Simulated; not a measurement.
# HfS2 (model structure) sheet: optical absorption

A sheet has no bulk dielectric constant, so the results for HfS2 (model structure) are given per area. The structure is a model built here, which may or may not match a known phase.

Program: an electronic-structure code. Level of theory: DFT, PBE, plane-wave PAW, default files, scalar-relativistic, independent-particle optical response without local fields. Results are calculated unless marked as measured.

Report form: the programs' logs are mostly left out.

**1. The structure**

The cell holds 3 atoms: 1 Hf and 2 S. Its edges and angles: a = 3.536 Å, b = 3.536 Å, c = 29.703 Å, α = 90.0°, β = 90.0°, γ = 120.0°. All Ti replaced by Hf in a single layer of TiS2. Vacuum lies along c. The height across the vacuum is the one that the program set for its solve, not the one typed.

**2. Relaxation**

Spectra hang on bond lengths, so the cell is first brought to its minimum.

This step: DFT, PBE, plane-wave PAW, default files, scalar-relativistic, relaxation.

The input, input.yaml:

```yaml
crystal:
  lattice:
    - [3.53649189, 0.0, 0.0]
    - [-1.76824595, 3.06269182, 0.0]
    - [0.0, 0.0, 18.8475]
  atoms:
    - { symbol: Hf, position: [0.0, 0.0, 0.5] }
    - { symbol: S, position: [0.33333333, 0.66666667, 0.42170327] }
    - { symbol: S, position: [0.66666667, 0.33333333, 0.57829673] }
  periodic: [true, true, false]
kpoints:
  mp_grid: { grid: [9, 9, 1] }
scf:
  occupations: { method: fermi_dirac, width: 0.05 }
hamiltonian:
  xc: pbe
  pseudopotentials: { kind: paw }
output:
  forces: true
  stress: true
relax:
  f_tol: 0.02
  max_steps: 50
  cell: {}
```

Run with:

```bash
> dft run input.yaml --threads 4 --pin off --max-ram 8192MiB --backend cpu --events-out ev --progress --plain --runs-dir out
```

It took 13 s on 4 threads of Intel Xeon Platinum 8488C (Sapphire Rapids), shared host; peak memory 0.69 GiB; 23 s of CPU time.

With the open boundary the program solves in a cell lengthened to 29.7 Å along the normal; volumes below are of that cell.

Step by step:

```tsv
step	energy less that of the first step (eV)	largest force component (eV/Å)	volume (Å³)
1	0.0000	0.2822	321.72
2	-0.0779	0.0206	343.85
3	-0.0780	0.0096	343.18
4*	-0.0787	0.0092	343.18
```

Relaxation steps marked * repeat the geometry before them on a plane-wave basis chosen anew for their cell, so energy and pressure can jump there.

Forces are held to the 12 operations that the run works with; a distortion that breaks them can't arise in this run.

```tsv
cell as run	before	after	change
a (Å)	3.536	3.653	+3.3 %
b (Å)	3.536	3.653	+3.3 %
```

The atoms that moved most (Å, along periodic axes as changes of fractional coordinates times the final cell, across vacuum about the mean position):

```tsv
atom	dx	dy	dz	length
S3	0.000	0.000	-0.031	0.031
S2	0.000	0.000	0.031	0.031
```

Final coordinates:

```xyz
3
Lattice="3.6525 0.0000 0.0000 -1.8263 3.1632 0.0000 0.0000 0.0000 29.7028" Properties=species:S:1:pos:R:3
Hf    0.0000    0.0000    9.4238
S     0.0000    2.1088    7.9786
S     1.8263    1.0544   10.8689
```

The relaxation ends with a largest force component of 0.0092 eV/Å.

**3. Ground state and bands**

First the ground state: is it a metal or has it a gap?

This step: DFT, PBE, plane-wave PAW, default files, scalar-relativistic, ground state.

The cell differs from the one that the last finished run ended in (c 29.703 → 17.890 Å).

The input, input.yaml:

```yaml
crystal:
  lattice:
    - [3.6525492013, 3.0e-09, 0.0]
    - [-1.8262746032, 3.1632003954, 0.0]
    - [0.0, 0.0, 17.89]
  atoms:
    - { symbol: Hf, position: [0.0, 0.0, 0.5] }
    - { symbol: S, position: [0.3333333333, 0.6666666667, 0.4192190884] }
    - { symbol: S, position: [0.6666666667, 0.3333333333, 0.5807809116] }
kpoints:
  mp_grid: { grid: [8, 8, 1] }
  band_path:
    path:
      - [0.0, 0.0, 0.0]
      - [0.5, 0.0, 0.0]
      - [0.33333333, 0.33333333, 0.0]
      - [0.0, 0.0, 0.0]
    npoints: 20
scf:
  occupations: { method: fermi_dirac, width: 0.05 }
  n_extra_bands: 7
hamiltonian:
  xc: pbe
  pseudopotentials: { kind: paw }
output:
  forces: true
  stress: true
  populations: true
  write_bands: true
```

Elapsed: 4.6 s, on 4 threads; peak memory 0.56 GiB; 9.4 s of CPU time.

This step gave:

```
free energy                  : -17530.2040 eV
Fermi energy                 : -0.8007 eV
gap by band count            : 1.311 eV
electrons                    : 38
symmetry operations          : 12
gap on the path              : 1.311 eV
least direct gap on the path : 2.072 eV
```

There is a gap, 1.31 eV on the path, so no carriers' term is needed. The cell is left with forces up to 0.01 eV/Å after its relaxation.

Electronic bands along the path, in eV, zero at the Fermi level; v1 is the highest filled band, c1 the lowest empty one:

```tsv
point	v4	v3	v2	v1	c1	c2	c3	c4
Γ	-3.24	-1.46	-0.64	-0.64	1.43	1.43	2.18	4.67
halfway	-2.99	-2.97	-1.52	-1.13	1.06	2.69	3.05	4.39
M	-3.02	-2.86	-1.88	-1.69	0.67	3.44	3.49	5.58
halfway	-2.99	-2.82	-2.48	-1.97	1.49	3.19	3.28	4.98
K	-4.01	-2.44	-2.44	-2.38	2.14	2.99	2.99	5.27
halfway	-3.29	-2.73	-2.17	-1.17	1.78	2.04	3.46	4.39
Γ	-3.24	-1.46	-0.64	-0.64	1.43	1.43	2.18	4.67
```

**4. Spectrum**

With the density converged, the vertical transitions are summed over the zone.

This step: DFT, PBE, plane-wave PAW, default files, scalar-relativistic, independent-particle optical response without local fields.

input.yaml, the sections that differ from step 3:

```yaml
kpoints:
  mp_grid: { grid: [8, 8, 1] }
scf:
  occupations: { method: fixed }
output:
  optics:
    e_range: [0, 15]
    de: 0.05
    sigma: 0.1
    nscf_kmesh: { grid: [15, 15, 1] }
    bands: { spectra_wanted_up_to: 15 }
# crystal, hamiltonian: as in step 3
```

It took 26 s on 4 threads; peak memory 1.1 GiB.

Read-outs, printed or worked out from the files:

| Item | Value |
| --- | --- |
| static polarisability along x | 4.485 Å |
| onset (0.5 % absorbance, or the direct gap if higher) | 2.072 eV |
| strongest absorbance peak | 2.570 eV |
| peak absorbance | 20.72 % |
| least direct gap on the mesh | 2.072 eV |
| bands summed | 60 |
| spectra valid up to | 20.51 eV |
| program's estimate of the k-sum error in Im epsilon | 0.07 % |
| electrons in the f-sum | 21.19 |

The absorbance of the free sheet, E ∥ x or y has structure finer than the step of the table below, so its rows give means over 0.25 eV, whole bins alone (the curve runs from 0 to 15 eV). Peaks (eV: height): 2.550: 20.6, 4.600: 7.10, 5.350: 18.4, 6.350: 18.4, 8.800: 12.0, 9.800: 11.6, 13.350: 9.44.

The absorbance of the free sheet, E ∥ x or y by photon energy; means over each step:

```tsv
photon energy (eV)	absorbance of the free sheet, E ∥ x or y (%)
1.75	0.00176
2.00	1.02
2.25	6.74
2.50	17.9
2.75	14.1
3.00	8.28
3.25	5.41
3.50	3.77
3.75	3.01
4.00	3.09
4.25	3.67
4.50	5.86
4.75	4.69
5.00	5.65
5.25	13.9
5.50	15.9
5.75	13.5
6.00	14.9
6.25	16.8
6.50	15.0
6.75	13.4
7.00	14.8
7.25	12.9
7.50	10.3
7.75	9.21
8.00	10.4
8.25	8.93
8.50	8.78
8.75	11.2
9.00	10.2
9.25	9.21
9.50	9.16
9.75	11.0
10.00	10.7
10.25	9.46
10.50	6.94
10.75	6.76
11.00	6.48
11.25	5.76
11.50	5.76
11.75	6.76
12.00	7.16
12.25	7.92
12.50	6.81
12.75	6.38
13.00	7.22
13.25	8.59
13.50	7.95
13.75	6.83
14.00	7.42
14.25	6.10
14.50	5.21
14.75	4.95
```

The Im polarisability per area, E ∥ x or y has structure finer than the step of the table below, so its rows give means over 0.5 eV, whole bins alone (the curve runs from 0 to 15 eV). Peaks (eV: height): 2.55: 16.3, 5.35: 6.75.

Table of Im polarisability per area, E ∥ x or y by photon energy; means over each step:

```tsv
photon energy (eV)	Im polarisability per area, E ∥ x or y (Å)
1.5	0
2.0	1.25
2.5	11.7
3.0	5.02
3.5	1.83
4.0	1.27
4.5	1.96
5.0	2.19
5.5	5.38
6.0	4.58
6.5	4.38
7.0	3.78
7.5	2.45
8.0	2.14
8.5	1.90
9.0	2.05
9.5	1.73
10.0	1.91
10.5	1.19
11.0	0.983
11.5	0.851
12.0	1.03
12.5	0.957
13.0	0.946
13.5	1.00
14.0	0.863
14.5	0.605
```

Table of Re polarisability per area, E ∥ x or y by photon energy:

```tsv
photon energy (eV)	Re polarisability per area, E ∥ x or y (Å)
0.0	4.49
0.5	4.59
1.0	4.96
1.5	5.85
2.0	9.40
2.5	8.21
3.0	-2.17
3.5	-0.183
4.0	1.53
4.5	2.79
5.0	3.99
5.5	0.919
6.0	1.30
6.5	-1.41
7.0	-1.02
7.5	-1.56
8.0	-1.10
8.5	-0.634
9.0	-1.01
9.5	-0.745
10.0	-1.16
10.5	-1.26
11.0	-1.04
11.5	-0.744
12.0	-0.718
12.5	-0.879
13.0	-0.622
13.5	-1.01
14.0	-0.900
14.5	-0.893
15.0	-0.791
```

**5. Static response with local fields**

A static field by perturbation theory: the induced potential is included, and the Born charges come with it.

This step: DFT, PBE, plane-wave PAW, default files, scalar-relativistic, static field response by perturbation theory with local fields.

input.yaml, the sections that differ from step 4:

```yaml
crystal:
  lattice:
    - [3.6525492013, 3.0e-09, 0.0]
    - [-1.8262746032, 3.1632003954, 0.0]
    - [0.0, 0.0, 17.89]
  atoms:
    - { symbol: Hf, position: [0.0, 0.0, 0.5] }
    - { symbol: S, position: [0.3333333333, 0.6666666667, 0.4192190884] }
    - { symbol: S, position: [0.6666666667, 0.3333333333, 0.5807809116] }
  periodic: [true, true, false]
dielectric: {}
# kpoints, scf, hamiltonian: as in step 4
# output: removed
```

Run time: 84 s. Hardware: 4 threads; peak memory 1.3 GiB.

This step gave:

```
static polarisability along x : 4.151 Å
```

Polarisability per area with local fields (Å):

```
4.15 0.00 0.00
0.00 4.15 0.00
0.00 0.00 0.37
```

Diagonal elements. Born, by row:

```tsv
atom	Z*xx (e)	Z*yy (e)	Z*zz (e)
Hf1	6.701	6.701	0.417
S2	-3.351	-3.351	-0.209
S3	-3.351	-3.351	-0.209
```

The principal values of the polarisability per area with local fields are 0.37, 4.15 and 4.15 Å.

**6. Outcome**

```json
{
  "gap on the path": "1.31 eV",
  "least direct gap on the path": "2.07 eV",
  "static polarisability along x": "4.49 Å",
  "onset (0.5 % absorbance, or the direct gap if higher)": "2.07 eV",
  "strongest absorbance peak": "2.57 eV",
  "peak absorbance": "20.7 %",
  "static polarisability along x (static response with local fields)": "4.15 Å"
}
```

What this shows: At this level (PBE, independent particles) the HfS2 sheet has a static in-plane polarisability of 4.49 Å (4.15 Å with local fields) and absorbs 6.0 % of green light at normal incidence. The gap is indirect (1.31 eV), so absorption without phonons can begin only at the direct gap of 2.07 eV. Lines 0.1 eV wide carry a tail of absorption under the direct gap, past the threshold already at 1.99 eV. In the base run the highest peak of the absorbance is 20.7 % of normally incident light, at 2.57 eV (E ∥ x, up to 15 eV). With local fields and the functional's kernel the static response is 4.15 against 4.49 for independent particles (-7 %). In the base spectrum excitons and phonon-assisted transitions are missing, and so are local fields; PBE gaps are as a rule too small, which pulls the onset down and the polarisability up. In the base run ε includes the program's bounded estimate of what the bands above those summed add. Spin-orbit coupling is left out although heavy atoms are present. In the base run the cell is 17.9 Å high, and the in-plane polarisability is (ε − 1) times that height over 4π; a run in another cell uses its own height.

[Logs are printed without paths, hosts, clocks, repeated set-up lines and the standing remarks that a program may print on its own settings, such as how far it seeks lower states.]

[Hosts, paths, dates, database ids (printed as entryN), source tags and the programs' standing remarks are cut or masked in the printed files.]
